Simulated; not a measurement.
## Tl: intrinsic spin Hall effect

Aim: the intrinsic spin Hall conductivity of Tl and its change with filling.

Main program and level: unnamed code; LDA, plane waves, spinors with spin–orbit coupling; Wannier interpolation.

### Step 1. The starting structure

The structure is cubic, space group Im-3m (No. 229). The conventional cell has a = 3.912 Å, b = 3.912 Å, c = 3.912 Å, α = 90.00°, β = 90.00°, γ = 90.00°. Nearest to Tl lie 8 Tl at 3.39 Å.

The cell is taken from the Materials Project. This is not the structure that the element takes at ambient conditions.

### Step 2. The state with spin–orbit coupling

Without spin–orbit coupling the spin Hall conductivity of a non-magnetic crystal vanishes, so the run uses two-component states. It also sets the energy scale for the windows of the Wannier step. A path through the zone is solved too, as a test for the model.

Input file input.yaml:

```yaml
crystal:
  lattice:
    - [-1.9559951735, 1.9559951735, 1.9559951735]
    - [1.9559951735, -1.9559951735, 1.9559951735]
    - [1.9559951735, 1.9559951735, -1.9559951735]
  atoms:
    - { symbol: Tl, position: [0.0, 0.0, 0.0] }
kpoints:
  mp_grid: { grid: [8, 8, 8] }
  band_path:
    path:
      - [0.0, 0.0, 0.0]
      - [0.5, -0.5, 0.5]
      - [0.0, 0.0, 0.5]
      - [0.0, 0.0, 0.0]
      - [0.25, 0.25, 0.25]
      - [0.5, -0.5, 0.5]
    npoints: 15
scf:
  occupations: { method: fermi_dirac, width: 0.05 }
  n_extra_bands: 7
  max_iter: 120
hamiltonian:
  xc: lda
magnetization:
  noncollinear: true
  spin_orbit: true
output:
  write_bands: true
  eigenvalues: true
checkpoint:
  write: ck
```

Started as:

```sh
$ dft run input.yaml --threads 2 --pin off --max-ram 5120MiB --backend cpu --events-out ev --progress --plain --runs-dir out
```

Numbers of over 12 decimals in the logs are rounded to 6 here.

The program printed:

```text
scf.n_extra_bands = 7 over 13 filled bands (N_el = 13.0): the run solves 20 bands
Engine: dft, x86_64-unknown-linux-gnu
Pseudopotentials: kind: paw_fr
Pseudopotential: Tl, paw_fr, valence charge 13, recommended cutoff 420 eV (normal), Tl.paw#standard-fr
Functional definition: SPW92
  exchange = slater_x
  correlation = pw_c
non-collinear run that drives no moment, with spin-orbit: no starting moment large enough to seed its density (crystal.atoms[].spin), no starting occupations that ask for one, no magnetisation constraint and no magnetic field, so the semilocal B_xc is pinned to zero
Crystal: 1 atoms, lattice volume = 29.934 Å³
Basis set: ecut = 420 eV, 603 PW (Γ)
Bands: 20, of which v1, the nominal top of the filled ones, is band 13 counted from 1 (12 counted from 0)
Symmetry: 48 space group operations + 48 with time reversal
Magnetic group: BNS 229.141 (UNI 1643), of the structure as read, at distance tolerance 3.1e-5 Å
k-points: 29 of 512
Projection manifold: j_resolved (fully-relativistic pseudo-atomic orbitals)
Non-local potential: Tl, projectors of the file, l = 0: 2, l = 1: 4, l = 2: 4, l = 3: 2
PAW form: soft (Blöchl's): semilocal exchange-correlation on the pseudo side does not see the compensation charge
PAW frozen core: Tl, regenerated for the run's functional, and the local potential with it (the file was generated under x = pbe(κ = 0.804, μ = 0.219515), c = pbe(β = 0.066725))
PAW one-centre angular grid: Tl, 590 points (default); XC on 64 Gauss nodes
Initial density: superposition of atomic densities (chi_scale 0.1, normalization cell)
Initial wavefunctions: pseudopotential atomic-orbital guess
Functional: x = slater, c = lda
SCF iter   1: F=—  HF=-11180.725186 eV  |F-HF|=—  |Δ(HF+E_count)|=         —  Δρ=1.44e-2  dr2=8.57e-2  dr2_m=0.00e0 (ungated)  ethr=3.10e-3  |M|=0.00e0 ∫|m|=0.00e0 μB  |m|>n=0.0e0 m-floor=0.0e0 τ_xc=0.0e0  β_m=0.30  ⟨swp⟩=10.3  Hψ=1890  notcnv=0
preconditioner: auto → Kerker (q_TF=auto, 2.374 Å⁻¹)  [metal: Δε(μ)=0.113 eV  Ē_g=15.525 eV  σ=0.050 eV  W_gap=0.45  n_scr=12 (ndim 8)  ℏωp=24.5 eV  f_vac=0.000  D(μ)=1.56/eV (n_scr^D=12)]
spin=Noncollinear: Kerker preconditioning applied to the charge; magnetization (m_x, m_y, m_z) channels mix plain (no charge-response kernel on spin).
SCF iter   2: F=—  HF=-11180.703025 eV  |F-HF|=—  |Δ(HF+E_count)|=   2.22e-2  Δρ=9.77e-3  dr2=4.10e-2  dr2_m=0.00e0 (ungated)  ethr=6.59e-4  |M|=0.00e0 ∫|m|=0.00e0 μB  |m|>n=0.0e0 m-floor=0.0e0 τ_xc=0.0e0  β_m=0.60  ⟨swp⟩=1.1  Hψ=413  notcnv=0
SCF iter   3: F=—  HF=-11180.686488 eV  |F-HF|=—  |Δ(HF+E_count)|=   1.65e-2  Δρ=2.36e-3  dr2=1.20e-3  dr2_m=0.00e0 (ungated)  ethr=3.16e-4  |M|=0.00e0 ∫|m|=0.00e0 μB  |m|>n=0.0e0 m-floor=0.0e0 τ_xc=0.0e0  β_m=0.80  ⟨swp⟩=2.0  Hψ=527  notcnv=0  defer=50
SCF iter   4: F=—  HF=-11180.686285 eV  |F-HF|=—  |Δ(HF+E_count)|=   2.03e-4  Δρ=3.17e-4  dr2=4.45e-5  dr2_m=0.00e0 (ungated)  ethr=9.21e-6  |M|=0.00e0 ∫|m|=0.00e0 μB  |m|>n=0.0e0 m-floor=0.0e0 τ_xc=0.0e0  β_m=0.88  ⟨swp⟩=2.0  Hψ=524  notcnv=0  defer=54
SCF iter   5: F=—  HF=-11180.686281 eV  |F-HF|=—  |Δ(HF+E_count)|=   3.90e-6  Δρ=9.79e-5  dr2=2.45e-6  dr2_m=0.00e0 (ungated)  ethr=3.42e-7  |M|=0.00e0 ∫|m|=0.00e0 μB  |m|>n=0.0e0 m-floor=0.0e0 τ_xc=0.0e0  β_m=0.94  ⟨swp⟩=3.0  Hψ=463  notcnv=0  defer=54
SCF iter   6: F=-11180.686282 eV  HF=-11180.686282 eV  |F-HF|=3.11e-8  |Δ(HF+E_count)|=   9.93e-7  Δρ=1.37e-5  dr2=5.59e-8  dr2_m=0.00e0 (ungated)  ethr=7.69e-10  |M|=0.00e0 ∫|m|=0.00e0 μB  |m|>n=0.0e0 m-floor=0.0e0 τ_xc=0.0e0  ⟨swp⟩=4.9  Hψ=995  notcnv=0
SCF 1 converged in 6 iterations: F = -11180.686282 eV  dr2 = 5.59e-8
  greatest PAW one-centre occupation: 0.961 electrons in one spin orbital (limit 2), on the Tl atom at site 0 (counted from 0), in its partial waves of l = 2
NSCF: frozen V_eff on 76 k-points
SCF converged after 6 iterations
Magnetization: |M| = 0.0000 μB,  M = (+0.0000, +0.0000, +0.0000) μB
Absolute magnetization: 0.0000 μB (∫|m|)
  site 0: m = (+0.0000, +0.0000, +0.0000) μB, |m| = 0.0000 μB  (R = 1.40 Å)
Free energy (F): -11180.686282 eV
Harris-Foulkes:  -11180.686282 eV  (|F-HF|=3.11e-8)
Internal energy: -11180.674899 eV  (E = F + TS)
E sigma→0 (E₀):  -11180.680591 eV
Entropy (-TS):   -0.011383 eV (-11.383 meV/atom)
Fermi energy:    9.180081 eV
--- Per-component energies (eV) ---
  E_band       = -3.727139
  E_kinetic    = 333.379540
  E_local      = -902.212222  (includes V_loc(G=0)·N_el)
  E_nonlocal   = 320.568147
  E_hartree    = 330.974151
  E_xc         = -228.561615
  E_vxc        = -142.864651  (∫ρ·V_xc dr)
  E_paw        = -9902.780226  (= ΣΔE_a)
  E_vpaw       = -274.548639  (= ΣTr[D̂ρ^β])
  E_aug_tail   = 0.000032  (compensation charges beyond the density's cutoff)
  E_ewald      = -1131.932814
  E_core_change = -0.109893  (= ΣΔE_core)
  E_smearing   = -0.011383  (= −TS)
  E_closure    = 0.000000  (closes the sum)
  Σ components = -11180.686282   (vs F -11180.686282, Δ=0.00e0)
--- Band table (eV; the first three rows and the last of 29) ---
  k-point 0: bands = [... 9 lower, -0.9695, -0.3732, -0.3732, 17.1972, 17.1972, 20.6091, 20.6091, 20.6091, ... 3 higher]
  k-point 1: bands = [... 9 lower, -0.9429, -0.0292, -0.0292, 15.8634, 15.8634, 18.3632, 18.3632, 19.5951, ... 3 higher]
  k-point 2: bands = [... 9 lower, -0.8635, 1.0307, 1.0307, 12.4249, 12.4249, 16.3310, 16.3310, 18.0030, ... 3 higher]
  k-point 28: bands = [... 9 lower, -0.5910, 7.5005, 7.5005, 9.5420, 9.5420, 11.2715, 11.2715, 11.2715, ... 3 higher]
```

Wall time 3.6 s (2 threads of Intel Xeon Platinum 8375C at 2.90GHz (Ice Lake), shared host); peak memory 0.39 GiB.

Numbers from this step:

* Fermi energy: 9.180 eV

The electronic bands at the labelled points (eV, zero at the Fermi level; # counts the bands kept):

```tsv
point	#1	#2	#3	#4	#5	#6	#7	#8
Γ	-9.55	-9.55	8.02	8.02	11.43	11.43	11.43	11.43
0.47 of the way	-7.16	-7.16	3.48	3.48	5.02	5.02	5.90	5.90
H	-1.68	-1.68	0.36	0.36	2.09	2.09	2.09	2.09
0.47 of the way	-3.75	-3.75	-0.81	-0.81	2.87	2.87	4.50	4.50
N	-4.84	-4.84	-2.48	-2.48	5.39	5.39	7.35	7.35
0.53 of the way	-8.33	-8.33	3.74	3.74	7.37	7.37	9.02	9.02
Γ	-9.55	-9.55	8.02	8.02	11.43	11.43	11.43	11.43
0.53 of the way	-7.15	-7.15	1.94	1.94	4.80	4.80	5.59	5.59
P	-4.12	-4.12	0.12	0.12	1.29	1.29	1.29	1.29
0.53 of the way	-3.80	-3.80	-0.44	-0.44	0.45	0.45	7.29	7.29
H	-1.68	-1.68	0.36	0.36	2.09	2.09	2.09	2.09
```

The electronic bands as a text plot (rows in eV, shown from -8.0 to 1.3 only):

```
    1.1 |          *                            *   **       *
    0.7 |           *              *                  *     *
    0.3 |            ****                        *     ***** ****
   -0.1 |                *        *               * ***
   -0.5 |                 *                        *   ******
   -0.8 |
   -1.2 |                  *
   -1.6 |             *     *    *
   -2.0 |            * *     *                                 **
   -2.4 |           *   *     ***                             *
   -2.8 |                                                    *
   -3.2 |          *     *
   -3.5 |                 *                                 *
   -3.9 |         *        *                         *    **
   -4.3 |                   *                      ** ****
   -4.7 |                    ***
   -5.1 |                       *
   -5.5 |                        *                *
   -5.9 |        *                               *
   -6.3 |
   -6.6 |       *                 *             *
   -7.0 |      *                   *           *
   -7.4 |
   -7.8 |     *                     *
         Γ            H         N        Γ           P          H
```

The run, held to time reversal, converged; its Fermi energy lies at 9.18 eV on this program's zero.

### Step 3. Wannier functions

The dense sums are done on a tight-binding model made from this coarse mesh. The frozen window covers the Fermi energy, where the model has to be best; the outer window reaches high to give the trial orbitals states to project on.

Trial orbitals: Tl 6s, Tl 6p and Tl 5d (18 spinor functions). The windows are counted from the Fermi energy of the run before: outer to 16.4 eV above it, frozen to 0.9 eV.

input.yaml, the sections that differ from step 2:

```yaml
kpoints:
  mp_grid: { grid: [8, 8, 8] }
checkpoint:
  read: ck
output:
  wannier:
    kmesh: [5, 5, 5]
    projections:
      - { species: Tl, l: s, shell: 6 }
      - { species: Tl, l: p, shell: 6 }
      - { species: Tl, l: d, shell: 5 }
    seedname: w
    disentanglement: { window: [-4.27, 25.61], frozen_window: [-4.27, 10.12] }
# crystal, scf, hamiltonian, magnetization: as in step 2
```

The program printed:

```text
[...]
Crystal: 1 atoms, lattice volume = 29.934 Å³
Basis set: ecut = 420 eV, 603 PW (Γ)
Bands: 20, of which v1, the nominal top of the filled ones, is band 13 counted from 1 (12 counted from 0)
[... 1 set-up line left out ...]
[...]
k-points: 29 of 512
Projection manifold: j_resolved (fully-relativistic pseudo-atomic orbitals)
[...]
Stability of the state it starts from, as read at its close in the noncollinear treatment: not read negative (Ritz values of 1 − χ₀K, real part plus size of imaginary part, from 0.99 to 1.9, by its mixing steps under the symmetry group of the SCF that read it)
[...]
iter 1 solved again at ethr=6.23e-7 eV; its pass at ethr=3.10e-3 eV (dr2=8.10e-5 eV) is discarded
SCF iter   1: F=—  HF=-11180.686282 eV  |F-HF|=—  |Δ(HF+E_count)|=         —  Δρ=1.37e-5  dr2=5.61e-8  dr2_m=0.00e0 (ungated)  ethr=6.23e-7  |M|=0.00e0 ∫|m|=0.00e0 μB  |m|>n=0.0e0 m-floor=0.0e0 τ_xc=0.0e0  β_m=0.30  ⟨swp⟩=2.3  Hψ=2509  notcnv=0
eigensolver tolerance schedule: the retry pair's looser diagonalisation over-reported the residual by 1442.78 of it (diagonalisation noise at 0.41 of the residual, at the tolerance the schedule requests for it); recorded, not acted on — ethr = c·dr2/N_el stays at c = 1.0e-1
[...]
SCF iter   2: F=-11180.686282 eV  HF=-11180.686282 eV  |F-HF|=1.88e-8  |Δ(HF+E_count)|=   5.25e-8  Δρ=1.12e-5  dr2=3.69e-8  dr2_m=0.00e0 (ungated)  ethr=4.32e-10  |M|=0.00e0 ∫|m|=0.00e0 μB  |m|>n=0.0e0 m-floor=0.0e0 τ_xc=0.0e0  ⟨swp⟩=5.0  Hψ=994  notcnv=0
SCF 1 converged in 2 iterations: F = -11180.686282 eV  dr2 = 3.69e-8
[...]
NSCF: frozen V_eff on 12 k-points
the Wannier pass solved 12 of the 125 points of its mesh, and has the states at the others by symmetry: states obtained by the crystal's operations at points that were solved too leave a residual of 8.84e-14 eV (read by the count's bands and the next), within 5.56e-6 eV
[...]
SCF converged after 2 iterations
Magnetization: |M| = 0.0000 μB,  M = (+0.0000, +0.0000, +0.0000) μB
Absolute magnetization: 0.0000 μB (∫|m|)
  site 0: m = (+0.0000, +0.0000, +0.0000) μB, |m| = 0.0000 μB  (R = 1.40 Å)
Free energy (F): -11180.686282 eV
[...]
Internal energy: -11180.674899 eV  (E = F + TS)
E sigma→0 (E₀):  -11180.680591 eV
Entropy (-TS):   -0.011383 eV (-11.383 meV/atom)
Fermi energy:    9.180070 eV
[...]
--- Band table (eV; the first three rows and the last of 29) ---
  k-point 0: bands = [... 9 lower, -0.9695, -0.3732, -0.3732, 17.1972, 17.1972, 20.6091, 20.6091, 20.6091, ... 3 higher]
  k-point 1: bands = [... 9 lower, -0.9430, -0.0292, -0.0292, 15.8634, 15.8634, 18.3631, 18.3631, 19.5951, ... 3 higher]
  k-point 2: bands = [... 9 lower, -0.8635, 1.0307, 1.0307, 12.4248, 12.4248, 16.3310, 16.3310, 18.0030, ... 3 higher]
  k-point 28: bands = [... 9 lower, -0.5911, 7.5006, 7.5006, 9.5420, 9.5420, 11.2715, 11.2715, 11.2715, ... 3 higher]
```

Elapsed: 3.5 s, on 2 threads; peak memory 0.45 GiB.

The run wrote the overlaps, projections and energies for the next step.

### Step 4. Results

| Item | Value |
| --- | --- |
| Hall conductivities | none obtained |

What this shows: No Hall value is taken from this chain: it ended before the sums over the zone.

[Logs and program files are shortened in this print: banners, set-up blocks, solver, clock and traceback lines can be left out without a mark of their own.]

[Logs are printed without paths, hosts, clocks, repeated set-up lines and the standing remarks that a program may print on its own settings, such as how far it seeks lower states.]

[Hosts, paths, dates, database ids (printed as entryN), source tags and the programs' standing remarks are cut or masked in the printed files.]

[Where a cell is said to come from a database of computed structures, the database is the Materials Project.]

[Lattice constants of own cells that a recipe calls measured were typed without a cited source.]
